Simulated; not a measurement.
# Calculated records

## Bands by layer and vacuum level of the (110) face of hcp Sc (20-atom slab)

The cell holds 20 atoms: 20 Sc. Cell: a = 5.273 Å, b = 5.731 Å, c = 30.890 Å, α = 90.0°, β = 90.0°, γ = 90.0°. It derives from Sc. How the cell was made: stoichiometric; both faces alike.; then relaxed. Regions: L1, 2 atoms (2 Sc); L2, 2 atoms (2 Sc); L3, 2 atoms (2 Sc); mid, 4 atoms (4 Sc); rest, 10 atoms (10 Sc). Vacuum lies along c.

- method: DFT, PBEsol, plane-wave PAW, default files, scalar-relativistic
- program: unnamed code
- settings of one run: cutoff 420 eV, 8×8×1 k-mesh, Fermi-Dirac occupations, smearing width 0.05 eV, photon energies (21.2, 40.8, 1486.7, 9251.7) eV, gaussian fwhm 0.3 eV, lorentzian fwhm at zero 0.1 eV, lorentzian slope 0.08 eV per eV, sample temperature 77 K, light unpolarised, analyser angle 54.7 deg from the beam (unpolarised) or the polarisation (linear), emission gaussian fwhm 0.5 eV, DOS method Gaussian, spectral half width 0.08 eV, supercell matrix ([1, 0, 0], [0, 1, 0], [0, 0, 1]), primitive lattice ([5.2733, 0.0, 0.0], [0.0, 5.731356, 0.0], [0.0, 0.0, 30.8905]) Å, paw
- cost: 2 runs, 4.1 min in all on 4 threads of AMD EPYC 7R13 (Zen 3), shared host (the runs of this entry)
- notes: The program’s warnings: xc potential rough in thin density. At 1486.7 eV the valence spectrum has its highest listed peaks within 13 eV at 0.2 eV (Sc 3d) and 0.8 eV (Sc 3d), and the deeper Sc 3p line at 27.9 eV is higher still (without the spin–orbit splitting that a measurement shows).
- work function: 3.22 eV
- Sc 3d centre of the filled part above −10 eV, from the plotted curve, middle: -0.81 eV
- Sc 3d centre of the filled part above −10 eV, from the plotted curve, layer 1: -0.64 eV
- Sc 3d centre of the filled part above −10 eV, from the plotted curve, layer 3: -0.83 eV

The Fermi level of the (110) face of hcp Sc (20-atom slab) lies 3.22 eV below the vacuum. Only the strongest levels a point were stored, too few to count surface states.

[Hosts, paths, dates, database ids (printed as entryN), source tags and the programs' standing remarks are cut or masked in the printed files.]

[Maps of the electrostatic potential energy from the program leave out the sawtooth potential of an applied field or a dipole correction, so their vacuum need not be flat; work functions include it.]
